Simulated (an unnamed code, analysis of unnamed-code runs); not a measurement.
**Vibrations at B_Al in AlN (P6_3mc)**

Aim: the vibrational modes that B_Al brings to AlN (P6_3mc) at charge 0. Model: a cell of 72 host atoms with 1 Al taken out and 1 B put in, relaxed beforehand.

Calculated with the unnamed code; plane-wave PAW DFT, PBE; finite-displacement force constants among the atoms nearest to a defect, the others at rest; PAW set soft_1.

## 1. The structure

The cell holds 72 atoms: 35 Al, 36 N and 1 B. Its edges and angles: a = 9.389 Å, b = 9.389 Å, c = 10.035 Å, α = 90.0°, β = 90.0°, γ = 120.0°. It derives from AlN (space group P6_3mc). Nearest the centre at fractional (0.444, 0.556, 0.500): B34 at 0.03 Å, N35 at 1.69 Å, N43 at 1.69 Å, N11 at 1.69 Å, N40 at 1.69 Å, Al37 at 3.02 Å, Al45 at 3.02 Å, Al13 at 3.02 Å.

Coordinates:

```xyz
72
Lattice="9.3893 0.0000 0.0000 -4.6946 8.1313 0.0000 0.0000 0.0000 10.0348" Properties=species:S:1:pos:R:3 pbc="T T T"
Al    1.5636    0.9057    2.4979
Al    0.0323    1.8341    5.0095
N     1.5635    0.8975    4.4131
N    -0.0019    1.8258    1.9253
Al    1.5636    0.9031    7.5215
Al    0.0000    1.8209   10.0220
N     1.5635    0.9058    9.4444
N     0.0011    1.8019    6.9221
Al    0.0389    3.6366    2.5399
Al   -1.5259    4.5326    5.0096
N     0.1737    3.7151    4.4947
N    -1.5498    4.5066    1.9252
Al    0.0151    3.6231    7.4471
Al   -1.5530    4.5107   10.0220
N     0.0108    3.6203    9.3860
N    -1.5692    4.5213    6.9223
Al   -1.5640    6.3225    2.4978
Al   -3.1311    7.2276    5.0108
N    -1.5713    6.3270    4.4131
N    -3.1311    7.2274    1.9101
Al   -1.5662    6.3237    7.5218
Al   -3.1312    7.2273   10.0271
N    -1.5637    6.3223    9.4445
N    -3.1312    7.2275    6.9342
Al    4.6954    0.9038    2.5005
Al    3.0948    1.8339    5.0095
N     4.6899    0.9012    4.4234
N     3.1293    1.8257    1.9253
Al    4.6914    0.9016    7.5148
Al    3.1271    1.8208   10.0220
N     4.6902    0.9010    9.4411
N     3.1260    1.8019    6.9221
Al    3.0885    3.6365    2.5395
B     1.5635    4.5174    5.0471
N     2.9533    3.7148    4.4944
N     1.5637    4.5166    1.8694
Al    3.1118    3.6230    7.4469
Al    1.5636    4.5166   10.0049
N     3.1163    3.6203    9.3860
N     1.5635    4.5168    6.7027
Al    1.5636    6.2771    2.5397
Al    0.0054    7.1847    5.0094
N     1.5636    6.1219    4.4948
N     0.0157    7.2180    1.9252
Al    1.5634    6.3045    7.4473
Al    0.0104    7.2189   10.0220
N     1.5635    6.3098    9.3863
N    -0.0066    7.2274    6.9220
Al    7.8211    0.9040    2.5005
Al    6.2582    1.8067    5.0133
N     7.8266    0.9014    4.4234
N     6.2582    1.8064    1.9087
Al    7.8249    0.9019    7.5148
Al    6.2582    1.8065   10.0248
N     7.8263    0.9011    9.4411
N     6.2581    1.8064    6.9331
Al    6.2582    3.6111    2.5005
Al    4.6526    4.5326    5.0094
N     6.2582    3.6173    4.4234
N     4.6770    4.5069    1.9253
Al    6.2580    3.6158    7.5149
Al    4.6802    4.5107   10.0220
N     6.2581    3.6170    9.4411
N     4.6959    4.5214    6.9221
Al    4.6910    6.3227    2.4978
Al    3.1217    7.1848    5.0097
N     4.6983    6.3270    4.4132
N     3.1112    7.2182    1.9253
Al    4.6931    6.3238    7.5217
Al    3.1166    7.2190   10.0219
N     4.6907    6.3224    9.4445
N     3.1334    7.2276    6.9222
```

The cell's shortest repeat is 9.4 Å.

## 2. Vibrational modes, charge 0

Displacing only the atoms next to the defect is far cheaper than the whole cell and serves for modes that stay there; each atom costs up to six self-consistent solves.

The 14 atoms nearest to the defect's light atom are displaced in turn, the others stay at rest.

The choice cuts a shell of neighbours at 3.09 Å, so modes on the outermost atoms depend on the cut, which can also split degenerate modes.

The input, phon.q0/input.yaml:

```yaml
crystal:
  lattice:
    - [9.38927087, 9.0e-08, 0.0]
    - [-4.69463551, 8.13134706, 0.0]
    - [0.0, 0.0, 10.03480661]
  atoms:
    - { symbol: Al, position: [0.22222351596, 0.11138486947, 0.24892367926] }
    - { symbol: Al, position: [0.11621632039, 0.22556187223, 0.49921702336] }
    - { symbol: "N", position: [0.22171243362, 0.11037938764, 0.43977796381] }
    - { symbol: "N", position: [0.11206762038, 0.22453273097, 0.19186324658] }
    - { symbol: Al, position: [0.22205936029, 0.1110649606, 0.74953644696] }
    - { symbol: Al, position: [0.11196659234, 0.22393038899, 0.99872670203] }
    - { symbol: "N", position: [0.22222051513, 0.11139444529, 0.94116249929] }
    - { symbol: "N", position: [0.11092262038, 0.22160233169, 0.6898049352] }
    - { symbol: Al, position: [0.22776265936, 0.44723199143, 0.25311147579] }
    - { symbol: Al, position: [0.11619927168, 0.55742913652, 0.49922438428] }
    - { symbol: "N", position: [0.24693920472, 0.45688525561, 0.44790934547] }
    - { symbol: "N", position: [0.11205554692, 0.55423156973, 0.19184977622] }
    - { symbol: Al, position: [0.22439526236, 0.44557484853, 0.74212895768] }
    - { symbol: Al, position: [0.11196232173, 0.55472772755, 0.99872583214] }
    - { symbol: "N", position: [0.22376551218, 0.44523025354, 0.93534109391] }
    - { symbol: "N", position: [0.11089367749, 0.55603774166, 0.68982643508] }
    - { symbol: Al, position: [0.22220173174, 0.77754518256, 0.24891078812] }
    - { symbol: Al, position: [0.11095214637, 0.8888587719, 0.49934675943] }
    - { symbol: "N", position: [0.22169939396, 0.77809880693, 0.43978221523] }
    - { symbol: "N", position: [0.11094206839, 0.88883722761, 0.19034671774] }
    - { symbol: Al, position: [0.22204604406, 0.77769739351, 0.74956700162] }
    - { symbol: Al, position: [0.1109288144, 0.88882338788, 0.99923221639] }
    - { symbol: "N", position: [0.22221454237, 0.77752135989, 0.94117785304] }
    - { symbol: "N", position: [0.11093646369, 0.8888393981, 0.69101485519] }
    - { symbol: Al, position: [0.55566075877, 0.11115115025, 0.24918664938] }
    - { symbol: Al, position: [0.4423763693, 0.22553771294, 0.49921376238] }
    - { symbol: "N", position: [0.5549189295, 0.11083621609, 0.44080655997] }
    - { symbol: "N", position: [0.44554377334, 0.22452479863, 0.19185820562] }
    - { symbol: Al, position: [0.55509611649, 0.11088174469, 0.74886981141] }
    - { symbol: Al, position: [0.44501473297, 0.22392027808, 0.99871979625] }
    - { symbol: "N", position: [0.55492878071, 0.11080795226, 0.9408362035] }
    - { symbol: "N", position: [0.44373256639, 0.22159343685, 0.68980699599] }
    - { symbol: Al, position: [0.55254610323, 0.44722059306, 0.25306624564] }
    - { symbol: B, position: [0.44430260341, 0.55555682506, 0.50295543597] }
    - { symbol: "N", position: [0.54296336819, 0.45684606809, 0.44788344643] }
    - { symbol: "N", position: [0.44426629229, 0.55545420329, 0.18628938923] }
    - { symbol: Al, position: [0.55420752756, 0.44556424533, 0.7421103097] }
    - { symbol: Al, position: [0.44425844617, 0.55545919927, 0.99702120924] }
    - { symbol: "N", position: [0.55451566879, 0.44522309465, 0.93534588584] }
    - { symbol: "N", position: [0.44425996052, 0.55548270534, 0.66794657015] }
    - { symbol: Al, position: [0.55251549836, 0.7719646577, 0.25309047887] }
    - { symbol: Al, position: [0.4423649816, 0.88358092911, 0.4992016488] }
    - { symbol: "N", position: [0.54296416552, 0.75287604591, 0.44791722146] }
    - { symbol: "N", position: [0.44551750815, 0.88768163899, 0.19185341192] }
    - { symbol: Al, position: [0.55417088186, 0.77532948087, 0.7421425415] }
    - { symbol: Al, position: [0.44500305346, 0.88778412297, 0.99872406126] }
    - { symbol: "N", position: [0.55451058861, 0.77597900043, 0.9353723054] }
    - { symbol: "N", position: [0.44371025549, 0.88882665861, 0.68979782235] }
    - { symbol: Al, position: [0.88856918842, 0.11117327725, 0.24918409649] }
    - { symbol: Al, position: [0.77762336544, 0.22218615927, 0.49959386928] }
    - { symbol: "N", position: [0.88899617684, 0.11085720029, 0.4408103558] }
    - { symbol: "N", position: [0.77759810259, 0.22214815678, 0.19020331667] }
    - { symbol: Al, position: [0.88884771836, 0.1109161003, 0.74886885248] }
    - { symbol: Al, position: [0.77760884327, 0.22216007049, 0.99900158041] }
    - { symbol: "N", position: [0.88894826087, 0.11081985843, 0.94083811113] }
    - { symbol: "N", position: [0.77759399481, 0.22215195478, 0.69090021938] }
    - { symbol: Al, position: [0.88858071212, 0.44410078188, 0.24918353199] }
    - { symbol: Al, position: [0.77423574482, 0.55741828685, 0.49920211393] }
    - { symbol: "N", position: [0.88895615975, 0.4448637919, 0.44080087451] }
    - { symbol: "N", position: [0.77525323753, 0.55426222239, 0.19185796217] }
    - { symbol: Al, position: [0.8888406083, 0.44466801217, 0.74888087188] }
    - { symbol: Al, position: [0.77582623927, 0.55473573711, 0.9987217094] }
    - { symbol: "N", position: [0.88892916357, 0.44482341017, 0.94083752984] }
    - { symbol: "N", position: [0.77816319364, 0.55605073848, 0.6898107872] }
    - { symbol: Al, position: [0.88839325807, 0.77757055069, 0.24891828349] }
    - { symbol: Al, position: [0.77427590826, 0.88359492935, 0.49923595549] }
    - { symbol: "N", position: [0.88943707681, 0.77809662691, 0.43979169178] }
    - { symbol: "N", position: [0.77521490981, 0.88770538439, 0.19186152136] }
    - { symbol: Al, position: [0.88869461167, 0.77771114957, 0.74955656705] }
    - { symbol: Al, position: [0.77582800543, 0.88779506765, 0.9987154245] }
    - { symbol: "N", position: [0.88834962616, 0.77753598204, 0.94117236492] }
    - { symbol: "N", position: [0.77815452126, 0.88885614295, 0.68981760856] }
  host:
    repeats: [3, 3, 2]
    atoms:
      - { symbol: Al, position: [0.66666667, 0.33333333, 0.49923537] }
      - { symbol: Al, position: [0.33333333, 0.66666667, 0.99923537] }
      - { symbol: "N", position: [0.66666667, 0.33333333, 0.88076463] }
      - { symbol: "N", position: [0.33333333, 0.66666667, 0.38076463] }
basis:
  ecutwfc: 420
  xc_grid: 2
hamiltonian:
  xc: pbe
  pseudopotentials: { kind: paw, paw: { folder: soft_1 } }
kpoints:
  mp_grid: { grid: [1, 1, 1] }
scf:
  occupations: { method: fermi_dirac, width: 0.01 }
  max_iter: 80
output: {}
checkpoint:
  read: "../q0.relax_smeared.run"
  write: "../phon.q0.run"
  compress: false
  write_wavefunctions: false
  write_every: 100000
phonons:
  supercell: [1, 1, 1]
  displaced_sites: [8, 10, 12, 32, 33, 34, 36, 39, 40, 41, 42, 44, 57, 65]
```

On the command line:

```console
$ dft run input.yaml --threads 4 --pin off --max-ram 7536MiB --backend cpu --events-out ev --progress --plain --runs-dir out
```

Numbers of over 12 decimals in the logs are rounded to 6 here.

What it wrote:

```text
[... repeated set-up lines and file paths are left out, and long positions are rounded to six places ...]
Engine: dft, aarch64-unknown-linux-gnu
Pseudopotentials: kind: paw
Pseudopotential: Al, paw, valence charge 3, recommended cutoff 420 eV (normal), soft_1/Al.paw
Pseudopotential: N, paw, valence charge 5, recommended cutoff 420 eV (normal), soft_1/N.paw
Pseudopotential: B, paw, valence charge 3, recommended cutoff 420 eV (normal), soft_1/B.paw
Functional definition: PBE
  parameter kappa = 0.804
  parameter beta = 0.066725
  exchange = pbe_x(kappa = kappa, mu = beta*pi^2/3)
  correlation = pbe_c(beta = beta)
Crystal: 72 atoms, lattice volume = 766.132 Å³
Basis set: ecut = 420 eV, 14913 PW (Γ), exchange–correlation on 128×128×144 points (8 copies of the dense FFT grid, shifted against one another)
Bands: 216, of which v1, the nominal top of the filled ones, is band 144 counted from 1 (143 counted from 0)
Symmetry: 1 space group operations
k-points: 1
Non-local potential: Al, projectors of the file, l = 0: 2, l = 1: 2, l = 2: 1
Non-local potential: N, projectors of the file, l = 0: 2, l = 1: 2, l = 2: 1
Non-local potential: B, projectors of the file, l = 0: 2, l = 1: 2, l = 2: 1
PAW form: soft (Blöchl's): semilocal exchange-correlation on the pseudo side does not see the compensation charge
PAW one-centre angular grid: Al, 110 points (default); XC on 64 Gauss nodes
PAW one-centre angular grid: N, 110 points (default); XC on 64 Gauss nodes
PAW one-centre angular grid: B, 110 points (default); XC on 64 Gauss nodes
Initial density: read from a saved state, or passed on in memory by an earlier SCF of this step, an earlier step, the calling program or the single point that the run made first
Initial wavefunctions: those read from a saved state, or passed on in memory by an earlier step or the calling program
Functional: x = pbe(κ = 0.804, μ = 0.219515), c = pbe(β = 0.066725)
iter 1 solved again at ethr=4.32e-12 eV; its pass at ethr=3.10e-3 eV (dr2=1.24e-8 eV) is discarded
SCF iter   1: F=—  HF=-32886.080833 eV  |F-HF|=—  |Δ(HF+E_count)|=         —  Δρ=1.46e-6  dr2=1.28e-8  ethr=4.32e-12  ⟨swp⟩=1.0  Hψ=602  notcnv=0
preconditioner: auto → Resta (q_TF=auto, 2.318 Å⁻¹)  ε∞=4.1  [insulator: Δε(μ)=3.886 eV  Ē_g=12.873 eV  σ=0.010 eV  W_gap=1.00  n_scr=156 (ndim 8)  ℏωp=22.8 eV  f_vac=0.000  D(μ)=0.00/eV (n_scr^D=0)  ε∞_Penn≈4.1]
SCF iter   2: F=—  HF=-32886.080833 eV  |F-HF|=—  |Δ(HF+E_count)|=   1.43e-9  Δρ=5.48e-7  dr2=1.25e-9  ethr=4.32e-12  ⟨swp⟩=2.0  Hψ=342  notcnv=0
SCF iter   3: F=—  HF=-32886.080833 eV  |F-HF|=—  |Δ(HF+E_count)|=  3.20e-10  Δρ=2.99e-7  dr2=3.79e-10  ethr=1.00e-12  ⟨swp⟩=1.0  Hψ=216  notcnv=0
SCF iter   4: F=-32886.080833 eV  HF=-32886.080833 eV  |F-HF|=1.46e-11  |Δ(HF+E_count)|=  2.04e-10  Δρ=5.31e-8  dr2=2.06e-11  ethr=1.00e-12  ⟨swp⟩=3.0  Hψ=635  notcnv=0
SCF 1 converged in 4 iterations: F = -32886.080833 eV  dr2 = 2.06e-11
[...]
SCF 2 converged in 8 iterations: F = -32886.080779 eV  dr2 = 3.94e-12
[...]
SCF 3 converged in 10 iterations: F = -32886.080760 eV  dr2 = 3.90e-14
[...]
SCF 4 converged in 8 iterations: F = -32886.080762 eV  dr2 = 4.47e-12
[...]
SCF 5 converged in 10 iterations: F = -32886.080771 eV  dr2 = 4.38e-14
[...]
SCF 6 converged in 9 iterations: F = -32886.080779 eV  dr2 = 5.47e-13
[...]
SCF 7 converged in 10 iterations: F = -32886.080782 eV  dr2 = 3.54e-14
[...]
SCF 8 converged in 8 iterations: F = -32886.080763 eV  dr2 = 5.02e-12
[...]
SCF 9 converged in 10 iterations: F = -32886.080770 eV  dr2 = 4.29e-14
[...]
SCF 10 converged in 8 iterations: F = -32886.080770 eV  dr2 = 3.59e-12
[...]
SCF 11 converged in 10 iterations: F = -32886.080768 eV  dr2 = 4.59e-14
[...]
SCF 12 converged in 9 iterations: F = -32886.080791 eV  dr2 = 4.88e-13
[...]
SCF 13 converged in 10 iterations: F = -32886.080769 eV  dr2 = 4.15e-14
[...]
SCF 14 converged in 8 iterations: F = -32886.080802 eV  dr2 = 2.47e-12
[...]
SCF 81 converged in 10 iterations: F = -32886.080779 eV  dr2 = 5.11e-14
[...]
SCF 82 converged in 8 iterations: F = -32886.080783 eV  dr2 = 4.28e-12
[...]
SCF 83 converged in 10 iterations: F = -32886.080769 eV  dr2 = 4.17e-14
[...]
SCF 84 converged in 9 iterations: F = -32886.080771 eV  dr2 = 4.80e-13
[...]
SCF 85 converged in 10 iterations: F = -32886.080779 eV  dr2 = 4.49e-14
SCF converged after 4 iterations
Free energy (F): -32886.080833 eV
Harris-Foulkes:  -32886.080833 eV  (|F-HF|=1.46e-11)
Internal energy: -32886.080833 eV  (E = F + TS)
E sigma→0 (E₀):  -32886.080833 eV
Fermi energy:    8.910752 eV
--- Per-component energies (eV) ---
  E_band       = 493.880696
  E_kinetic    = 5629.482949
  E_local      = -7717.013640  (includes V_loc(G=0)·N_el)
  E_nonlocal   = 1588.843448
  E_hartree    = 2847.263638
  E_xc         = -3546.104374
  E_vxc        = -3841.926381  (∫ρ·V_xc dr)
  E_paw        = -21125.589511  (= ΣΔE_a)
  E_vpaw       = -860.063992  (= ΣTr[D̂ρ^β])
  E_aug_tail   = 0.031326  (compensation charges beyond the density's cutoff)
  E_ewald      = -10562.994669
  E_smearing   = -0.000000  (= −TS)
  E_closure    = -0.000000  (closes the sum)
  Σ components = -32886.080833   (vs F -32886.080833, Δ=0.00e0)
--- Forces (eV/Å), atoms counted from 1 ---
  atom   1  Al     0.00094470    -0.00011095    -0.00067773
  atom   2  Al    -0.00063503    -0.00003045     0.00024205
  [... 8 atoms left out ...]
  atom  11  N      0.00739459     0.00070297    -0.00620257
  [... 1 atom left out ...]
  atom  13  Al     0.00370518    -0.00184655    -0.00051838
  [... 19 atoms left out ...]
  atom  33  Al    -0.00049489     0.00047345     0.00904681
  atom  34  B     -0.00094892    -0.00312873    -0.00633745
  atom  35  N     -0.00710686     0.00313727    -0.00484415
  [... 1 atom left out ...]
  atom  37  Al    -0.00318249    -0.00057415     0.00258962
  [... 2 atoms left out ...]
  atom  40  N      0.00017427     0.00210115     0.00866733
  atom  41  Al    -0.00079695     0.00292803     0.00674744
  [... 1 atom left out ...]
  atom  43  N      0.00085836    -0.00900002    -0.00809926
  [... 1 atom left out ...]
  atom  45  Al     0.00203269     0.00055313    -0.00076565
  [... 27 atoms left out ...]
  max |Σ_I F_I| component: 9.46e-5 eV/Å
--- Band table (eV) ---
  k-point 0: bands = ["-8.1786", "-7.4266", "-7.2631", "-7.0877", [... 208 left out ...] "17.0335", "17.3340", "17.4580", "17.4822"]
--- Phonons: 84 displaced members + reference (amplitude 0.0025 Å, Σ member SCF iterations 762) ---
  symmetry images taken by strict's conditions (phonons.symmetry_images: auto; settled by no image being taken that strict refuses)
  force constants formed among 14 of 72 sites (Al 8, N 10, Al 12, Al 32, B 33, N 34, Al 36, N 39, Al 40, Al 41, N 42, Al 44, Al 57, Al 65); the other 58 at rest. The modes move the named sites alone.
  the frequencies, the zero-point energy and the sums are of the block with the acoustic sum rule laid on its rows. Row sums over every site: 1.0e-3 eV/Å² at the most
  transpose residual: 1.1e-4 eV/Å²
  largest component of a force at the reference: 9.0e-3 eV/Å on a named site, 8.7e-3 eV/Å on a site at rest
  frequencies among the named sites at Γ of the cell (cm⁻¹): 305.78 308.77 312.90 330.73 337.65 348.82 364.17 366.85 391.43 394.27 397.60 405.47 411.05 420.19 424.80 427.10 430.22 435.95 450.78 452.39 459.04 463.81 467.31 482.32 487.04 494.59 502.31 505.77 [...]
  unstable modes among the named sites: 0
  frequencies as built, with no sum rule (cm⁻¹): 305.78 308.77 312.89 330.72 337.65 348.81 364.17 366.85 391.43 394.27 397.59 405.46 411.05 420.18 424.80 427.10 430.22 435.95 450.78 452.39 459.03 463.81 467.30 482.31 487.04 494.59 502.31 505.77 513.41 523.39 [...]
  zero-point energy: 1.253940 eV/cell   skipped modes (ω ≤ 0): 0
  not written: the harmonic force-constant file, the file of eigenvectors (these modes' are written with the force constants), the density of states and the dispersion, which are of every site
```

Elapsed: 5.6 min, on 4 threads of Arm Neoverse V2, shared host; peak memory 0.9 GiB; 21 min of CPU time.

The column dr2 measures how far the density is from self-consistency, as an energy; F and HF (Harris–Foulkes) agree once it is small.

Frequencies (cm⁻¹): 306, 309, 313, 331, 338, 349, 364, 367, 391, 394, 398, 405, 411, 420, 425, 427, 430, 436, 451, 452, 459, 464, 467, 482, 487, 495, 502, 506, 513, 523, 537, 544, 556, 574, 576, 600, 641, 643, 698, 745, 747, 749.

The highest modes, neighbours within 0.3 cm⁻¹ together, with the atoms that hold the largest share of the mass-weighted motion:

```tsv
mode (cm⁻¹)	modes	mostly on	share
749	1	B34	0.50
747	1	B34 and 4 N	0.93
745	1	B34 and 4 N	0.93
698	1	4 N atoms	0.84
643	1	4 N atoms	0.85
641	1	4 N atoms	0.86
600	1	4 N atoms	0.58
576	1	4 N atoms	0.72
574	1	3 N atoms	0.68
556	1	3 N atoms	0.83
544	1	2 N atoms	0.45
537	1	3 N atoms	0.50
```

Displacements in the mode at 749 cm⁻¹, the longest set to 1:

```tsv
atom	x	y	z
B34	-0.05	-0.37	0.93
N35	-0.10	0.26	-0.38
N11	0.10	0.23	-0.39
N43	0.03	-0.26	-0.28
N40	0.03	0.26	-0.05
Al45	0.00	-0.11	-0.02
Al42	-0.07	0.05	0.04
Al66	0.06	0.05	0.04
```

The same force constants with one atom's mass changed (harmonic; one of equivalent atoms and modes; a selection: the three modes with most weight on each atom were tried, and rows pass where the shift fits the atom's share).

```tsv
atom	mass (u)	new mass (u)	mode (cm⁻¹)	with the new mass (cm⁻¹)	old over new
B34	10.810	10.013	749	765	0.979
N40	14.007	15.000	698	692	1.010
N40	14.007	15.000	644	637	1.010
N43	14.007	15.000	576	569	1.012
N43	14.007	15.000	544	539	1.009
```

## 3. What came out

```yaml
atoms_displaced: 14
highest_modes: 749, 747, 745, 698 cm⁻¹
highest_mode_lies_on: B34, share 0.50
```

What this shows: The highest mode among the displaced atoms lies at 749 cm⁻¹, with a share of 0.50 on B34. No mode lies more than 3 % above the host's highest zone-centre mode (882 cm⁻¹, from a linear-response run of the host's unit cell, which may be at another functional or a lower cutoff, so it is good to some per cent); those near or below it would mix with host modes that the held atoms shut out, so they aren't local modes for certain. In the relaxed cell the nearest neighbours of B34 are N40 at 1.66 Å, N43 at 1.70 Å and N11 at 1.70 Å. Limits: harmonic modes at zero temperature, the far atoms held, one cell of 72 atoms sampled at the zone centre, and PBE's own bond lengths, which move frequencies by a few per cent.

[Logs are printed without paths, hosts, clocks, repeated set-up lines and the standing remarks that a program may print on its own settings, such as how far it seeks lower states.]

[Hosts, paths, dates, database ids (printed as entryN), source tags and the programs' standing remarks are cut or masked in the printed files.]

[For some hosts the program warned that the k-mesh of the response run may be too coarse for force constants and the static dielectric constant; such warnings are not shown here.]
